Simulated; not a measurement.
# Pb_Li (−1) in a 54-atom cell of LiF (Fm-3m), part 2 of 2

One charge state (−1) of a substitutional impurity in LiF (Fm-3m), run in a cell of 54 host atoms with 1 Li taken out and 1 Pb put in.

Plane-wave PAW DFT, PBEsol; relaxation and single points of a defect supercell at fixed charge in a uniform background.

So far: The starting structure; Geometry, PBEsol.

## (3) Single point on the relaxed structure

Level of this step: plane-wave PAW DFT, PBEsol; single point of a charged defect supercell on the structure relaxed with PBEsol; PAW set soft_1.

Defect states can disperse in a cell of this size, so the energy is taken again at a 2×2×2 shifted mesh, on the relaxed structure. This run also reports how far each state near the gap is spread.

The sampling is now a 2×2×2 shifted mesh.

Contents of qm1.point/input.yaml:

```yaml
crystal:
  checkpoint: "../qm1.relax.run"
  host: checkpoint
total_charge: -1
basis:
  ecutwfc: 420
  xc_grid: 2
hamiltonian:
  xc: pbesol
  pseudopotentials: { kind: paw, paw: { folder: soft_1 }, xc_functional: pbe }
kpoints:
  mp_grid: { grid: [2, 2, 2], shift: [0.5, 0.5, 0.5] }
scf:
  occupations: { method: fermi_dirac, width: 0.01 }
  max_iter: 60
output:
  forces: true
  eigenvalues: true
  charged_corrections:
    epsilon: 2.09
    static_epsilon: 9.46
    defect_position: [0.666667, 0.666667, 0.333333]
  eigenstates: { localisation: true }
  populations: true
  band_densities: [{ bands: [v1, v1] }, { bands: [c1, c1] }]
  write_density: true
  write_potential: true
  volumetric_format: npy
checkpoint:
  read: "../qm1.relax.run"
  write: "../qm1.point.run"
  compress: false
  write_wavefunctions: false
  write_every: 100000
```

Started as:

```console
> dft run input.yaml --threads 4 --pin off --max-ram 7536MiB --backend cpu --events-out ev --progress --plain --runs-dir out
```

Numbers of over 12 decimals in the logs are rounded to 6 here.

Log:

```text
[...]
crystal.checkpoint: the structure is that of <dir>, a `relax` run, at its step 16: its result, under pbesol at a charge of -1 e; 54 atoms read, 0 with a starting moment; crystal.structure_sha256 for this input is
[...]
Crystal: 54 atoms, lattice volume = 434.138 Å³
Basis set: ecut = 420 eV, 8441 PW (Γ), exchange–correlation on 120×120×120 points (8 copies of the dense FFT grid, shifted against one another)
Bands: 195, of which v1, the nominal top of the filled ones, is band 141 counted from 1 (140 counted from 0)
Symmetry: 1 space group operations
[...]
k-points: 4 of 8 (time reversal used)
[...]
SCF iter   6: F=-38713.432598 eV  HF=-38713.432598 eV  |F-HF|=5.18e-8  |Δ(HF+E_count)|=   7.86e-8  Δρ=5.32e-6  dr2=7.86e-8  ethr=3.55e-11  ⟨swp⟩=19.2  Hψ=6511  notcnv=0
SCF 1 converged in 6 iterations: F = -38713.432598 eV  dr2 = 7.86e-8
[...]
SCF converged after 6 iterations
Free energy (F): -38713.432598 eV
[...]
Internal energy: -38713.432598 eV  (E = F + TS)
E sigma→0 (E₀):  -38713.432598 eV
Fermi energy:    9.384995 eV
[...]
--- Forces (eV/Å), atoms counted from 1 ---
  atom   1  Li    -0.00083946    -0.00031507    -0.00975539
  atom   2  F     -0.00177191     0.00207890    -0.00113816
  [... 12 atoms left out ...]
  atom  15  Li    -0.00260677    -0.01182474    -0.01246389
  [... 12 atoms left out ...]
  atom  28  F      0.01688987     0.01288202    -0.01936187
  [... 3 atoms left out ...]
  atom  32  F      0.02027516    -0.02991888     0.01885974
  [... 1 atom left out ...]
  atom  34  F      0.03055349     0.00695604     0.00814140
  [... 4 atoms left out ...]
  atom  39  Li    -0.00912998    -0.00188400    -0.00871469
  [... 4 atoms left out ...]
  atom  44  F     -0.01999460     0.01601728     0.01638748
  [... 1 atom left out ...]
  atom  46  F      0.01006214     0.03921442     0.00924057
  [... 3 atoms left out ...]
  atom  50  F      0.00733407     0.00928299     0.02945310
  atom  51  Pb    -0.03349516    -0.02780222    -0.03547967
  [... 1 atom left out ...]
  atom  53  Li    -0.01231402    -0.01190576    -0.00173758
  [... 1 atom left out ...]
  max |Σ_I F_I| component: 1.89e-5 eV/Å
--- Charged-cell corrections in eV (Makov–Payne, q = -1.000 e, ε = 2.090 of the electrons, 9.460 with the ions) ---
[...]
E_corr1          = +1.314032  (monopole, q²α_M/2εL)
  F Makov-Payne    = n/a  (the rows are of the electrons' constant alone; dft place-levels tells what screens the charge)
[...]
--- Band table (eV) ---
[...]
[... further k-points left out ...]
--- Löwdin populations: 54 sites ---
  site symbol       q [e]
     0     Li      2.2225
     1      F      7.7227
  [... 12 atoms left out ...]
    14     Li      2.2402
  [... 12 atoms left out ...]
    27      F      7.6576
  [... 3 atoms left out ...]
    31      F      7.6574
  [... 1 atom left out ...]
    33      F      7.7010
  [... 4 atoms left out ...]
    38     Li      2.2405
  [... 4 atoms left out ...]
    43      F      7.6575
  [... 1 atom left out ...]
    45      F      7.7003
  [... 3 atoms left out ...]
    49      F      7.7012
    50     Pb     14.1175
  [... 1 atom left out ...]
    52     Li      2.2401
  [... 1 atom left out ...]
  spilling = 0.006041 (of n_electrons = 282.000000)
--- Band densities, each state counted as filled ---
  window                                       electrons  max residual (eV)  cut levels
  bands: [v1, v1]                               2.000000             1.7e-9           0
  bands: [c1, c1]                               2.000000             3.1e-4           0
```

Run time: 28 s. Hardware: 4 threads of Arm Neoverse V1, shared host; peak memory 1.8 GiB.

The column dr2 measures how far the density is from self-consistency, as an energy; F and HF (Harris–Foulkes) agree once it is small.

Under PBEsol at a 2×2×2 shifted mesh the largest force component on this structure is 0.04 eV/Å.

From eigenstates.tsv, first k-point; energies on the run's zero. The participation number counts the atoms that a state is spread over, of 54; bands count from 0.

```
spin  band  energy (eV)  occupation  participation  largest share on  share
both   135        1.980        2.00            7.6               F46   0.23
both   136        2.091        2.00            9.2                F2   0.16
both   137        2.182        2.00            7.2               F32   0.22
both   138        2.188        2.00            6.8               F12   0.25
both   139        3.876        2.00            6.2              Pb51   0.31
both   140        8.673        2.00            7.7              Pb51   0.31
both   141       10.121        0.00            8.0              Pb51   0.30
both   142       10.126        0.00            8.0              Pb51   0.30
both   143       11.323        0.00           43.4                F6   0.04
both   144       12.289        0.00           45.9               Li5   0.04
both   145       12.415        0.00           41.1               F52   0.04
```

Under PBEsol at the first k-point of a 2×2×2 shifted mesh, the highest filled state is spread over 8 of 54 atoms, and the lowest empty one, 1.45 eV above it, is spread over 8 of 54 atoms.

Löwdin populations of the atoms near the centre, and their excess over far atoms of the same element, which can also hold differences between inequivalent host sites (the log counts sites from 0):

```
atom  distance from the centre (Å)  electrons  excess
Pb51                          0.33     14.117       -
 F50                          2.39      7.701  -0.021
 F34                          2.39      7.701  -0.022
 F46                          2.40      7.700  -0.022
 F32                          2.40      7.657  -0.065
 F44                          2.40      7.657  -0.065
 F28                          2.41      7.658  -0.065
Li39                          2.68      2.240   0.018
```

Smooth density of the highest filled band in the ac plane at fractional y = 0.667, through the centre, with atoms of Li and Pb within 0.45 Å of it.

Ten steps, logarithmic in the rise over the least value, from '0' (0.00 Å⁻³) to '9' (0.17 Å⁻³), each cell a mean:
```
111111111111112552222111
111111111111111343111111
111111111111111122111111
111111111111111111111111
111111111111111111111111
111111111111111111111111
111111111111111321111111
111111111112221342111111
111111111112233332111111
111111111112345543211111
111111111112456665432111
111111122212467877643211
111111123332368998764311
111111124554236899876421
211112324677504799987531
421112454678857899997643
321111354678988987898653
111111122578997864687653
211111112467899750366543
211111111246789985234432
211111111234678887422222
111111111123467776531111
111111111112345666532111
111111111111121444432111
```
Columns run along a (8.5 Å), rows up along c (8.5 Å). Atoms in or near the plane, at fractional coordinates: Li at (0.01, 0.99), Li at (0.98, 0.33), Li at (0.00, 0.67), Li at (0.33, 0.00), Li at (0.32, 0.33), Li at (0.32, 0.68), Li at (0.66, 0.99), Pb at (0.65, 0.32), Li at (0.67, 0.65).

Smooth density of the lowest empty band in the ac plane at fractional y = 0.667, through the centre, with atoms of Li and Pb within 0.45 Å of it.

Ten steps, logarithmic in the rise over the least value, from '_' (0.00 Å⁻³) to '@' (0.10 Å⁻³), each cell a mean:
```
::::________________________..====::======--::..
__..__________________________::--..::::::::::..
______________________________________..........
__________________________________________..____
________________________________________________
________________________________________________
____________..::..__........__..________________
..____________::::__::::::::..::::..____________
..________......::::----------::::..____________
__________..::----==++++++++==--::__....________
__________..::--++++**********++--::......______
__________..::==++**####%%####**==--::......____
__________..--==**##%%%%%%%%%%**++--::......____
____________::==**##%%@@@@%%##**++==--::::..____
..__________..--**##%%@@@@####**..--====--::....
::__________==++++**%%@@@@##@@@@**--****++==::::
::..________::++==++##%%%%##%%@@@@**####**++==::
..____________::::--++**####++##@@####%%##**++--
::..______________::==++++**********%%%%%%**++==
::..______________..--====++**##%%%%@@%%%%**++==
::..______________..::----==**##%%%%%%%%##**++==
::..________________..::----++**##%%%%####**++--
..____________________....::--==**####****++==::
::..______________________..::====++**++++==--::
```
Columns run along a (8.5 Å), rows up along c (8.5 Å). Atoms in or near the plane, at fractional coordinates: Li at (0.01, 0.99), Li at (0.98, 0.33), Li at (0.00, 0.67), Li at (0.33, 0.00), Li at (0.32, 0.33), Li at (0.32, 0.68), Li at (0.66, 0.99), Pb at (0.65, 0.32), Li at (0.67, 0.65).

Electrostatic potential energy in the ac plane at fractional y = 0.667, through the centre, with atoms of Li and Pb within 0.45 Å of it. With pseudopotentials it is smooth inside the atoms' cores, unlike the true potential.

Values in eV, 13 rows by 16 columns, each cell a mean:
```
-22 -12   5   7   0 -17 -12   5   7   1 -20 -19   3   8   8  -2
  4   3   6   8   7   6   4   7   8   8   5   2   5   8   9   8
  7   8   8   5   2   5   8   8   8   6   7   8   8   8   6   5
-12   4   8   3 -17 -21   0   8   7  -4 -13  -1   7   8   1 -17
-26  -6   7   7  -5 -22 -10   6   7  -2 -26 -21   2   8   5 -13
  0   2   7   9   8   4   3   6   8   7   0  -6   3   8   8   6
  8   8   8   8   8   8   8   6   4   4   7   8   8   8   7   7
  1   7   8   3  -5  -1   7   5 -11 -27 -19  -1   8   8  -1  -9
-22   1   7   3 -19 -27  -3   6 -11 -32 -29 -28  -1   8  -1 -25
-10   1   7   8   1 -12  -5   7   5 -18 -31 -32 -16   6   7  -1
  7   7   8   8   8   7   7   8   9   7  -4 -13  -4   5   8   8
  5   8   8   6   0   2   7   8   7   4   4   6   6   7   5   2
-21  -1   7   5 -15 -25  -5   7   6  -9 -21  -5   7   8   4 -15
```
Columns run along a (8.5 Å; values clipped at the 3rd and 97th percentile), rows up along c (8.5 Å). Atoms in or near the plane, at fractional coordinates: Li at (0.01, 0.99), Li at (0.98, 0.33), Li at (0.00, 0.67), Li at (0.33, 0.00), Li at (0.32, 0.33), Li at (0.32, 0.68), Li at (0.66, 0.99), Pb at (0.65, 0.32), Li at (0.67, 0.65).

From the caveats of place-levels on the PBEsol run of this state at a 2×2×2 shifted mesh, each cut to its opening words:

- charge −1: its alignment with the host at atomic sites is doubtful: the cell is too small to show whether the defect's potential has decayed: take a larger one

## (4) Outcome

```json
{
 "charge": "−1",
 "total moment": "none, the run has no spin polarisation",
 "energy gained in the first finished relaxation of this state as set up": "10.55 eV, from the randomly displaced start",
 "largest displacement from the ideal sites": "0.58 Å",
 "neighbours of Pb51": "F 2.29, F 2.29, F 2.29, F 2.57, F 2.58, F 2.58 Å",
 "correction by place-levels, image charge and alignment (PBEsol)": "-0.47 eV",
 "move of Pb51 off its site": "0.33 Å",
 "highest filled state at the first k-point": "spread over 8 of 54 atoms",
 "lowest empty state at the first k-point": "1.45 eV above it, spread over 8 of 54 atoms"
}
```

In words: At charge −1 the cell relaxes by 10.55 eV from its start (a figure that depends in part on that start) in its first finished relaxation; after the last one (PBEsol) atoms stand up to 0.58 Å from the ideal sites; at the first k-point the highest filled state is spread over 8 of 54 atoms and the lowest empty one lies 1.45 eV above it. place-levels (PBEsol) holds charge −1 at 0 μB, and puts (0/−1) at 7.56 eV above the valence top, with a gap of 9.06 eV. The energy fell by 10.546 eV from the randomly displaced start; against the sites as typed, F28 ends farthest off, by 0.58 Å, once the mean shift is taken out. Against a neutral run at the same places, place-levels reads the difference in charge as narrow (0.93 Å where it is widest against the cell, wide from 1.20 Å); the carrier so read can be that of either run. Limits: the images are only 8.5 Å apart; PBEsol makes the gap too small and tends to spread out bound carriers; spin–orbit coupling, which can matter with heavy atoms, is left out.

[Logs are printed without paths, hosts, clocks, repeated set-up lines and the standing remarks that a program may print on its own settings, such as how far it seeks lower states.]

[Hosts, paths, dates, database ids (printed as entryN), source tags and the programs' standing remarks are cut or masked in the printed files.]

[A defect's name tells the site on which it was built; relaxed atoms can leave that site.]

[For some hosts the program warned that the k-mesh of the response run may be too coarse for force constants and the static dielectric constant; such warnings are not shown here.]
